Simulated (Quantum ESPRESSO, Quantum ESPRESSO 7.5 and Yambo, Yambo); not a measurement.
## InSe (GaSe-type monolayer): G0W0 with Yambo, start to end

Wanted: ground state, empty states, screening and self-energy for InSe (GaSe-type monolayer).

Calculated with Quantum ESPRESSO 7.5 and Yambo 5.3.0; PBE and many-body steps on it, plane waves.

**Experimental background.**

- Gap 2.84 ± 0.05 eV: optical, A exciton (c-v at Gamma) from PL; photoluminescence; 300 K; monolayer (exfoliated monolayer) (“Indirect to direct gap crossover in two-dimensional InSe revealed by ARPES”, 2019, arxiv:1901.06943).

This is a report of a sequence of runs, with most program output left out.

### 1. Starting point

The cell holds 4 atoms: 2 In and 2 Se. Cell: a = 4.088 Å, b = 4.088 Å, c = 19.000 Å, α = 90.0°, β = 90.0°, γ = 120.0°. Vacuum lies along c.

As a file:

```cif
data_structure
_symmetry_space_group_name_H-M 'P 1'
_symmetry_Int_Tables_number 1
_cell_length_a 4.0881
_cell_length_b 4.0881
_cell_length_c 19.0000
_cell_angle_alpha 90.000
_cell_angle_beta 90.000
_cell_angle_gamma 120.000
_cell_volume 275.00
loop_
_atom_site_label
_atom_site_type_symbol
_atom_site_fract_x
_atom_site_fract_y
_atom_site_fract_z
_atom_site_occupancy
In1 In 0.33333 0.66667 0.57435 1
In2 In 0.33333 0.66667 0.42565 1
Se3 Se 0.66667 0.33333 0.64136 1
Se4 Se 0.66667 0.33333 0.35864 1
```

The structure was relaxed with PBE. The runs that relaxed it are not among those shown.

### 2. Ground state

This step: Quantum ESPRESSO 7.5; DFT, PBE, plane waves, norm-conserving pseudopotentials.

The ground-state density comes first.

pw.in

```
&control
  calculation = 'scf'
  prefix = 'x'
  outdir = 'o'
  pseudo_dir = 'pseudo'
/
&system
  ibrav = 0
  nat = 4
  ntyp = 2
  ecutwfc = 104.0
  nbnd = 51
  force_symmorphic = .true.
/
&electrons
  conv_thr = 1e-10
  electron_maxstep = 80
  mixing_beta = 0.5
/
ATOMIC_SPECIES
  In 114.82 In.upf
  Se 78.971 Se.upf
CELL_PARAMETERS angstrom
  4.0881430588 -0.0000000002 0.0000000000
  -2.0440715292 3.5404357433 0.0000000000
  0.0000000000 0.0000000000 19.0000000000
ATOMIC_POSITIONS crystal
  In 0.3333333333 0.6666666667 0.5743530477
  In 0.3333333333 0.6666666667 0.4256469523
  Se 0.6666666667 0.3333333333 0.6413632745
  Se 0.6666666667 0.3333333333 0.3586367255
K_POINTS automatic
  9 9 1 0 0 0
```

Started as:

```console
$ OMP_NUM_THREADS=1 mpirun -n 8 pw.x -nk 8 -in pw.in > pw.out
```

The job ended after 99 s (8 MPI ranks of Arm Neoverse V2, shared host; peak memory 2.9 GiB; 12 min of CPU time).

Numbers from this step:

- total energy: -29265.6003 eV
- gap: 1.393 eV
- k of the valence top: 0, 0.1111, 0
- k of the conduction bottom: 0, 0, 0
- least direct gap: 1.457 eV

The gap is indirect, with the least direct gap 0.06 eV higher.

### 3. Bands along the symmetry lines

Levels along a band path, at the cheap level, show where the edges lie and whether the meshes to come will hold them.

pw.in

```
&control
  calculation = 'bands'
  prefix = 'x'
  outdir = 'o'
  pseudo_dir = 'pseudo'
/
&system
  ibrav = 0
  nat = 4
  ntyp = 2
  ecutwfc = 104.0
  nbnd = 51
  force_symmorphic = .true.
/
&electrons
  conv_thr = 1e-9
  electron_maxstep = 80
  diago_full_acc = .true.
  diago_thr_init = 5e-6
/
ATOMIC_SPECIES
  In 114.82 In.upf
  Se 78.971 Se.upf
CELL_PARAMETERS angstrom
  4.0881430588 -0.0000000002 0.0000000000
  -2.0440715292 3.5404357433 0.0000000000
  0.0000000000 0.0000000000 19.0000000000
ATOMIC_POSITIONS crystal
  In 0.3333333333 0.6666666667 0.5743530477
  In 0.3333333333 0.6666666667 0.4256469523
  Se 0.6666666667 0.3333333333 0.6413632745
  Se 0.6666666667 0.3333333333 0.3586367255
K_POINTS crystal
  25
  0.00000000 0.00000000 0.00000000 1
  0.06250000 0.00000000 0.00000000 1
  0.12500000 0.00000000 0.00000000 1
  0.18750000 0.00000000 0.00000000 1
  0.25000000 0.00000000 0.00000000 1
  0.31250000 0.00000000 0.00000000 1
  0.37500000 0.00000000 0.00000000 1
  0.43750000 0.00000000 0.00000000 1
  0.50000000 0.00000000 0.00000000 1
  0.47916667 0.04166667 0.00000000 1
  0.45833333 0.08333333 0.00000000 1
  0.43750000 0.12500000 0.00000000 1
  0.41666666 0.16666666 0.00000000 1
  0.39583333 0.20833333 0.00000000 1
  0.37500000 0.25000000 0.00000000 1
  0.35416666 0.29166666 0.00000000 1
  0.33333333 0.33333333 0.00000000 1
  0.29166666 0.29166666 0.00000000 1
  0.25000000 0.25000000 0.00000000 1
  0.20833333 0.20833333 0.00000000 1
  0.16666666 0.16666666 0.00000000 1
  0.12500000 0.12500000 0.00000000 1
  0.08333333 0.08333333 0.00000000 1
  0.04166667 0.04166667 0.00000000 1
  0.00000000 0.00000000 0.00000000 1
```

Run time: 41 s. Hardware: 8 MPI ranks; peak memory 2.5 GiB; 5.2 min of CPU time.

Numbers from this step:

- gap: 1.386 eV
- k of the valence top: 0.0833, 0.0833, 0
- k of the conduction bottom: 0, 0, 0
- least direct gap: 1.457 eV

The gap is 1.386 eV, −0.008 eV from the run before at this level.

Electronic bands along the path, in eV, zero at the top of the highest filled band:

```csv
point,band 42,band 43,band 44,band 45,band 46,band 47,band 48,band 49
Γ,-0.60,-0.53,-0.53,-0.07,1.39,2.60,4.86,4.86
halfway,-1.72,-1.15,-1.02,-0.10,2.54,2.82,4.64,4.75
M,-1.59,-1.54,-1.42,-0.92,2.16,2.26,4.16,4.45
halfway,-2.21,-1.89,-1.36,-0.94,2.66,2.66,4.27,4.78
K,-2.74,-1.73,-1.28,-1.08,2.59,2.94,4.01,5.05
halfway,-1.65,-1.65,-1.44,-0.15,2.83,3.25,4.20,5.04
Γ,-0.60,-0.53,-0.53,-0.07,1.39,2.60,4.86,4.86
```

### 4. Empty states on the mesh, 6×6×1 mesh, 123 bands

The sums over transitions need many empty states on a uniform mesh; this step solves for them.

pw.in

```
&control
  calculation = 'nscf'
  prefix = 'x'
  outdir = 'o'
  pseudo_dir = 'pseudo'
/
&system
  ibrav = 0
  nat = 4
  ntyp = 2
  ecutwfc = 104.0
  nbnd = 123
  force_symmorphic = .true.
/
&electrons
  conv_thr = 1e-9
  electron_maxstep = 80
  diago_full_acc = .true.
  diago_thr_init = 5e-6
/
ATOMIC_SPECIES
  In 114.82 In.upf
  Se 78.971 Se.upf
CELL_PARAMETERS angstrom
  4.0881430588 -0.0000000002 0.0000000000
  -2.0440715292 3.5404357433 0.0000000000
  0.0000000000 0.0000000000 19.0000000000
ATOMIC_POSITIONS crystal
  In 0.3333333333 0.6666666667 0.5743530477
  In 0.3333333333 0.6666666667 0.4256469523
  Se 0.6666666667 0.3333333333 0.6413632745
  Se 0.6666666667 0.3333333333 0.3586367255
K_POINTS automatic
  6 6 1 0 0 0
```

Started as:

```console
$ OMP_NUM_THREADS=1 mpirun -n 8 pw.x -nk 4 -in pw.in > pw.out
```

Elapsed: 55 s, on 8 MPI ranks; peak memory 2.1 GiB.

Numbers from this step:

```
gap                                                           : 1.392 eV
k of the valence top                                          : 0, 0.1667, 0
k of the conduction bottom                                    : 0, 0, 0
least direct gap                                              : 1.457 eV
k points computed                                             : 7
lowest point of the top converged band, above the valence top : 25.54 eV
```

On this mesh the gap is 1.392 eV.

### 5. Conversion and set-up

This step: Yambo 5.3.0; conversion and set-up on PBE, plane waves, norm-conserving pseudopotentials.

The states are converted to the many-body program's format and the q mesh is built.

Started as:

```console
$ (cd o/x.save; p2y > p2y.log; mv SAVE ../..); yambo > setup.log
```

### 6. Screening and self-energy, 6×6×1 mesh, 123 bands, screening to 88.4 eV

G0W0 replaces the xc potential by the self-energy, built once from these orbitals. Only a window of levels is corrected, while the sums run over the empty bands that the input names.

This step: G0W0 on PBE, plane waves, norm-conserving pseudopotentials.

gw1.in

```
HF_and_locXC
gw0
dyson
ppa
em1d
rim_cut
rim_w
RandQpts= 3000000
RandGvec= 100 RL
CUTGeo= "slab z"
RandGvecW= 9 RL
EXXRLvcs= 104 Ry
VXCRLvcs= 416 Ry
Chimod= "HARTREE"
% BndsRnXp
 1 | 123 |
%
NGsBlkXp= 6.5 Ry
% LongDrXp
 1 | 1 | 0 |
%
% GbndRnge
 1 | 123 |
%
DysSolver= "n"
ExtendOut
PPAPntXp= 27.21138 eV
% QPkrange
 2 | 2 | 44 | 47 |
 1 | 1 | 44 | 47 |
%
```

Started as:

```console
$ OMP_NUM_THREADS=2 mpirun -n 4 yambo -F gw1.in -J gw1 -C gw1 > gw1.log
```

This step gave:

| Item | Value |
| --- | --- |
| G0W0 gap on the points computed | 2.729 eV |
| starting gap on the mesh | 1.392 eV |
| k of the valence top | 0, 0.1667, 0 |
| k of the conduction bottom | 0, 0, 0 |
| least direct G0W0 gap on the computed points | 2.816 eV |
| Z at the valence top | 0.7725 |
| Z at the conduction bottom | 0.7875 |

The gap on the mesh goes from 1.39 eV to 2.73 eV, a correction of +1.34 eV.

Limits: finite bands, cutoff and mesh; no spin-orbit coupling. v1 is the top filled band, c1 the lowest empty one. Levels before and after the correction, in eV, zero at the valence-band top of each column:

```csv
,conduction bottom,valence top
Kohn-Sham,1.39,0.00
G0W0,2.73,0.00
```

```csv
,level,energy (eV)
Kohn-Sham,Γ v2,-0.524
Kohn-Sham,Γ v1,-0.065
Kohn-Sham,Γ c1,1.392
Kohn-Sham,Γ c2,2.607
Kohn-Sham,(0 0.167 0) v2,-0.782
Kohn-Sham,(0 0.167 0) v1,0.000
Kohn-Sham,(0 0.167 0) c1,2.303
Kohn-Sham,(0 0.167 0) c2,3.313
G0W0,Γ v2,-0.371
G0W0,Γ v1,-0.087
G0W0,Γ c1,2.729
G0W0,Γ c2,3.889
G0W0,(0 0.167 0) v2,-0.675
G0W0,(0 0.167 0) v1,0.000
G0W0,(0 0.167 0) c1,3.846
G0W0,(0 0.167 0) c2,4.609
```

### 7. Where the time went

Times are wall times on the hardware named with each run, good to a factor of about two.

```csv
step,time,memory (GiB)
ground state,99 s,2.9
bands along the symmetry lines,41 s,2.5
empty states on the mesh,55 s,2.1
```

### 8. Summary of results

```json
{
  "PBE gap": "1.39 eV, indirect",
  "G0W0 gap on the mesh": "2.73 eV",
  "GW settings": "6×6×1 mesh, 123 bands, screening to 88.4 eV, Godby-Needs plasmon pole",
  "known limits": "not at the basis limit; no spin-orbit coupling"
}
```

What this shows: G0W0 moves the gap on the mesh from 1.39 eV to 2.73 eV (+1.34 eV), with Z of 0.77 and 0.79 at the edges. Only 2 of the mesh's irreducible points were corrected, so a valley elsewhere could overtake. The dearest step here is «screening and self-energy». Against experiment, by G0W0@PBE: the direct gap of 2.82 eV lies −0.02 eV from the measured 2.84 ± 0.05 eV (exciton, 300 K, 2019). An exciton line or allowed optical edge lies below the quasiparticle gap by the binding energy; a forbidden edge can push the onset above it. The computed sheet is free-standing; a substrate or cover screens it further and lowers both gap and binding, while the exciton line moves little. The calculation has static nuclei and no excitons; a measured gap holds zero-point and thermal motion, which mostly lowers it. Bands and cutoff are finite, so the gap is not at the basis limit. The miss can reach some tenths of an eV and take either sign; the mesh is an error of its own. In the G0W0 run levels were corrected at 2 k points alone, so a gap called «on the mesh» is the least over those, and an edge elsewhere would be missed. The many-body steps are scalar-relativistic: spin-orbit coupling is not in them.

[Paths, hosts, dates, memory and timing lines, banners, echoed tables and standing remarks are left out of the program output.]

[Logs are printed without paths, hosts, clocks, repeated set-up lines and the standing remarks that a program may print on its own settings, such as how far it seeks lower states.]

[Runs of the session that timed out or met a known fault of the program may be left out.]

[Hosts, paths, dates, database ids (printed as entryN), source tags and the programs' standing remarks are cut or masked in the printed files.]
